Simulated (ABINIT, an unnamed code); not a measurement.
## MgTe (F-43m): G0W0 with ABINIT, start to end

Aim: the G0W0 gap of MgTe (F-43m) on LDA, step by step.

Program: ABINIT 10.8.3. Level of theory: LDA and many-body steps on it, plane waves. Results are calculated unless marked as measured.

## (1) The structure

It takes space group F-43m (No. 216, cubic). Conventional cell: a = 6.464 Å, b = 6.464 Å, c = 6.464 Å, α = 90.00°, β = 90.00°, γ = 90.00°. Mg has 4 Te at 2.80 Å nearest. Te has 4 Mg at 2.80 Å nearest. Farther neighbours and most contacts between anions are not listed.

Coordinates:

```cif
data_structure
_symmetry_space_group_name_H-M 'P 1'
_symmetry_Int_Tables_number 1
_cell_length_a 4.5707
_cell_length_b 4.5707
_cell_length_c 4.5707
_cell_angle_alpha 60.000
_cell_angle_beta 60.000
_cell_angle_gamma 60.000
_cell_volume 67.52
loop_
_atom_site_label
_atom_site_type_symbol
_atom_site_fract_x
_atom_site_fract_y
_atom_site_fract_z
_atom_site_occupancy
Mg1 Mg 0.00000 0.00000 0.00000 1
Te2 Te 0.75000 0.75000 0.75000 1
```

The cell and positions are those that the Materials Project relaxed with its own functionals (PBE, PBE+U or r2SCAN), kept fixed. Spin-orbit coupling is left out unless a step names it.

## (2) Ground state

This step: ABINIT 10.8.3; DFT, LDA, plane waves, norm-conserving pseudopotentials.

The ground-state density comes first.

Contents of run.abi:

```
acell 3*1.0 Angstrom
rprim 
  -0.000000000000 3.231998823900 3.231998823900
  3.231998823900 -0.000000000000 3.231998823900
  3.231998823900 3.231998823900 -0.000000000000
ntypat 2
znucl 12 52
natom 2
typat 1 2
xred 
  0.000000000000 0.000000000000 0.000000000000
  0.750000000000 0.750000000000 0.750000000000
pp_dirpath "pseudos"
pseudos "Mg.upf, Te.upf"
ecut 38
ngkpt 6 6 6
nshiftk 1
shiftk 0 0 0
kptopt 1
chksymbreak 0
nband 18
occopt 1
tolvrs 1e-10
nstep 60
prtwf 0
optforces 0
optstress 0
indata_prefix "in"
outdata_prefix "out"
tmpdata_prefix "tmp"
```

Run with:

```bash
$ OMP_NUM_THREADS=1 mpirun -n 4 abinit run.abi > log
```

Numbers of over 12 decimals in the logs are rounded to 6 here.

Output:

```text
.Version 10.8.3 of ABINIT. v10.8.2 released Aug 2026.

 Symmetries : space group F-4 3 m (#216); Bravais cF (face-center cubic)
================================================================================
 Values of the parameters that define the memory need of the present run
     intxc =       0    ionmov =       0      iscf =       7    lmnmax =       6
     lnmax =       6     mgfft =      48  mpssoang =       3    mqgrid =    3001
     natom =       2  nloc_mem =       1    nspden =       1   nspinor =       1
    nsppol =       1      nsym =      24    n1xccc =    2501    ntypat =       2
    occopt =       1   xclevel =       1
-    mband =          18        mffmem =           1         mkmem =           4
       mpw =        5118          nfft =      110592          nkpt =          16
================================================================================
  Rough estimation (10% accuracy) of disk space for files :
================================================================================

--------------------------------------------------------------------------------
------------- Echo of variables that govern the present computation ------------
--------------------------------------------------------------------------------
 -outvars: echo values of preprocessed input variables --------
            acell      1.8897261259E+00  1.8897261259E+00  1.8897261259E+00 Bohr

      chksymbreak           0
             ecut      3.80000000E+01 Hartree
-          fftalg         312

              ixc       -1012
              kpt      0.00000000E+00  0.00000000E+00  0.00000000E+00
                       1.66666667E-01  0.00000000E+00  0.00000000E+00
                       3.33333333E-01  0.00000000E+00  0.00000000E+00
                       5.00000000E-01  0.00000000E+00  0.00000000E+00
                       1.66666667E-01  1.66666667E-01  0.00000000E+00
                       3.33333333E-01  1.66666667E-01  0.00000000E+00
                       5.00000000E-01  1.66666667E-01  0.00000000E+00
                      -3.33333333E-01  1.66666667E-01  0.00000000E+00
                      -1.66666667E-01  1.66666667E-01  0.00000000E+00
   [... 5 further rows ...]
                      -3.33333333E-01  3.33333333E-01  1.66666667E-01
                      -3.33333333E-01  5.00000000E-01  1.66666667E-01
         kptrlatt        6    0    0      0    6    0      0    0    6
          kptrlen      5.18246419E+01
P           mkmem           4
            natom           2
            nband          18
            ngfft          48      48      48
             nkpt          16
            nstep          60
             nsym          24
           ntypat           2
              occ      2.000000  2.000000  2.000000  2.000000  2.000000  2.000000
                       2.000000  2.000000  2.000000  2.000000  2.000000  2.000000
                       2.000000  0.000000  0.000000  0.000000  0.000000  0.000000
        optforces           0
        optstress           0
            prtwf           0
            rprim     -0.0000000000E+00  3.2319988239E+00  3.2319988239E+00
[...]
spgroup         216

           tolvrs      1.00000000E-10

             xred      0.0000000000E+00  0.0000000000E+00  0.0000000000E+00
[...]
znucl       12.00000   52.00000

================================================================================

 chkinp: Checking input parameters for consistency.

================================================================================
== DATASET  1 ==================================================================
-   mpi_nproc: 4, omp_nthreads: 1 (-1 if OMP is not activated)

--- !DatasetInfo
iteration_state: {dtset: 1, }
dimensions: {natom: 2, nkpt: 16, mband: 18, nsppol: 1, nspinor: 1, nspden: 1, mpw: 5118, }
cutoff_energies: {ecut:  38.0, pawecutdg:  -1.0, }
electrons: {nelect:   2.60000000E+01, charge:   0.00000000E+00, occopt:   1.00000000E+00, tsmear:   1.00000000E-02, }

 Real(R)+Recip(G) space primitive vectors, cartesian coordinates (Bohr,Bohr^-1):
 R(1)=  0.0000000  6.1075926  6.1075926  G(1)= -0.0818653  0.0818653  0.0818653
 R(2)=  6.1075926  0.0000000  6.1075926  G(2)=  0.0818653 -0.0818653  0.0818653
 R(3)=  6.1075926  6.1075926  0.0000000  G(3)=  0.0818653  0.0818653 -0.0818653
 Unit cell volume ucvol=  4.5565924E+02 bohr^3
 Angles (23,13,12)=  6.00000000E+01  6.00000000E+01  6.00000000E+01 degrees

 getcut: wavevector=  0.0000  0.0000  0.0000  ngfft=  48  48  48
         ecut(hartree)=     38.000   => boxcut(ratio)=   2.00262

--- Pseudopotential description ------------------------------------------------
- Mg Generated using ONCVPSP code by D. R. Hamann
- 12.00000  10.00000  180309                  znucl, zion, pspdat
12 -1012 1 -1 1510                            pspcod,pspxc,lmax,lloc,mmax
     nproj     2     2     0
  pspatm : epsatm=    9.23542517
         --- l  ekb(1:nproj) -->
[...]
pspatm: atomic psp has been read  and splines computed

- Te Generated using ONCVPSP code by D. R. Hamann
- 52.00000  16.00000  180309                  znucl, zion, pspdat
12 -1012 2 -1 1278                            pspcod,pspxc,lmax,lloc,mmax
     nproj     2     2     2
  pspatm : epsatm=   36.15519577
         --- l  ekb(1:nproj) -->
[...]
2   -5.964186   -1.845108
 pspatm: atomic psp has been read  and splines computed

   1.18015614E+03                                ecore*ucvol(ha*bohr**3)
--------------------------------------------------------------------------------

_setup2: Arith. and geom. avg. npw (full set) are    5100.931    5100.912

================================================================================

--- !BeginCycle
iteration_state: {dtset: 1, }
solver: {iscf: 7, nstep: 60, nline: 4, wfoptalg: 0, }
tolerances: {tolvrs: 1.00E-10, }

     iter   Etot(hartree)      deltaE(h)  residm     vres2
 ETOT  1  -163.88918122374    -1.639E+02 4.390E-01 8.211E+01
 ETOT  2  -163.97242146226    -8.324E-02 3.744E-03 3.518E+00
 ETOT  3  -163.97307465662    -6.532E-04 2.283E-04 1.020E-01
 ETOT  4  -163.97308634972    -1.169E-05 6.878E-05 1.506E-02
 ETOT  5  -163.97308698621    -6.365E-07 3.089E-04 1.290E-03
 ETOT  6  -163.97308707412    -8.790E-08 7.017E-05 8.382E-05
 ETOT  7  -163.97308708236    -8.241E-09 2.322E-04 1.830E-06
 ETOT  8  -163.97308708249    -1.284E-10 4.377E-05 3.833E-08
 ETOT  9  -163.97308708250    -1.435E-11 1.180E-04 7.068E-10
 ETOT 10  -163.97308708249     1.043E-11 2.521E-05 2.132E-11

 At SCF step   10       vres2   =  2.13E-11 < tolvrs=  1.00E-10 =>converged.

--- !ResultsGS
iteration_state: {dtset: 1, }
comment   : Summary of ground state results
lattice_vectors:
- [ -0.0000000,   6.1075926,   6.1075926, ]
- [  6.1075926,  -0.0000000,   6.1075926, ]
- [  6.1075926,   6.1075926,  -0.0000000, ]
lattice_lengths: [   8.63744,    8.63744,    8.63744, ]
lattice_angles: [ 60.000,  60.000,  60.000, ] # degrees, (23, 13, 12)
lattice_volume:   4.5565924E+02
convergence: {deltae:  1.043E-11, res2:  2.132E-11, residm:  2.521E-05, diffor:  0.000E+00, }
etotal    :  -1.63973087E+02
entropy   :   0.00000000E+00
fermie    :   5.39146379E-02
cartesian_stress_tensor: null
pressure_GPa: null
xred      :
- [  0.0000E+00,   0.0000E+00,   0.0000E+00, Mg]
- [  7.5000E-01,   7.5000E-01,   7.5000E-01, Te]
cartesian_forces: null
force_length_stats: {min: null, max: null, mean: null, }

 Integrated electronic density in atomic spheres:
 ------------------------------------------------
 Atom  Sphere_radius  Integrated_density
    1        2.00000          8.28768116
    2        2.00000         12.01261565
================================================================================

 ----iterations are completed or convergence reached----

 Mean square residual over all n,k,spin=   15.918E-08; max=  25.210E-06
 reduced coordinates (array xred) for    2 atoms
       0.000000000000      0.000000000000      0.000000000000
       0.750000000000      0.750000000000      0.750000000000
 rms dE/dt=  0.0000E+00; max dE/dt=  0.0000E+00; dE/dt below (all hartree)
    1       0.000000000000      0.000000000000      0.000000000000
    2       0.000000000000      0.000000000000      0.000000000000

 cartesian coordinates (angstrom) at end:
    1      0.000000     0.000000     0.000000
    2      4.847998     4.847998     4.847998
 length scales=  1.889726125908  1.889726125908  1.889726125908 bohr
              =  1.000000000000  1.000000000000  1.000000000000 angstroms
 prteigrs : about to open file out_EIG
 Fermi (or HOMO) energy (hartree) =   0.05391   Average Vxc (hartree)=  -0.31486
 Eigenvalues (hartree) for nkpt=  16  k points:
 kpt#   1, nband= 18, wtk=  0.00463, kpt=  0.0000  0.0000  0.0000 (reduced coord)
  -2.68154   -1.48419   -1.48419   -1.48419   -1.23472   -1.23472   -1.23472   -1.23443
  -1.23443   -0.32392    0.05391    0.05391    0.05391    0.13392    0.25276    0.25276
   0.25276    0.36833
 prteigrs : prtvol=0 or 1, do not print more k-points.

--- !EnergyTerms
iteration_state     : {dtset: 1, }
comment             : Components of total free energy in Hartree
kinetic             :  9.04861160162855E+01
hartree             :  5.52057654280191E+01
xc                  : -3.19522371831584E+01
Ewald energy        : -7.73148492137992E+01
psp_core            :  2.58999718475455E+00
local_psp           : -1.56027942913924E+02
non_local_psp       : -4.69599364006689E+01
total_energy        : -1.63973087082491E+02
total_energy_eV     : -4.46193500654755E+03
band_energy         : -2.72298928051460E+01

== END DATASET(S) ==============================================================
================================================================================

 -outvars: echo values of variables after computation  --------
           etotal     -1.6397308708E+02
            nband          18
             nkpt          16
          spgroup         216
 [... the other variables as echoed above ...]

 Calculation completed.
```

The job ended after 11 s (4 MPI ranks of Intel Xeon Platinum 8559C (Emerald Rapids), shared host; peak memory 0.38 GiB; 43 s of CPU time).

This step gave:

| Item | Value |
| --- | --- |
| total energy | -4461.9350 eV |
| gap | 2.177 eV |
| k of the valence top | 0, 0, 0 |
| k of the conduction bottom | 0, 0, 0 |
| least direct gap | 2.177 eV |

The gap is direct, at Γ.

[end of part 1 of 3]

[Paths, hosts, dates, memory and timing lines, banners, echoed tables and standing remarks are left out of the program output.]

[Logs are printed without paths, hosts, clocks, repeated set-up lines and the standing remarks that a program may print on its own settings, such as how far it seeks lower states.]

[Runs of the session that timed out or met a known fault of the program may be left out.]

[Hosts, paths, dates, database ids (printed as entryN), source tags and the programs' standing remarks are cut or masked in the printed files.]

[G0W0 gaps are taken among the corrected bands and points alone; a level outside them can change the order at an edge.]

[Where the unnamed code stands beside ABINIT at settings called matched, ABINIT's density can come from a denser mesh and the files from another edition; pairs whose starting gaps differed by over 0.03 eV were left out, so agreement reads better than it is.]
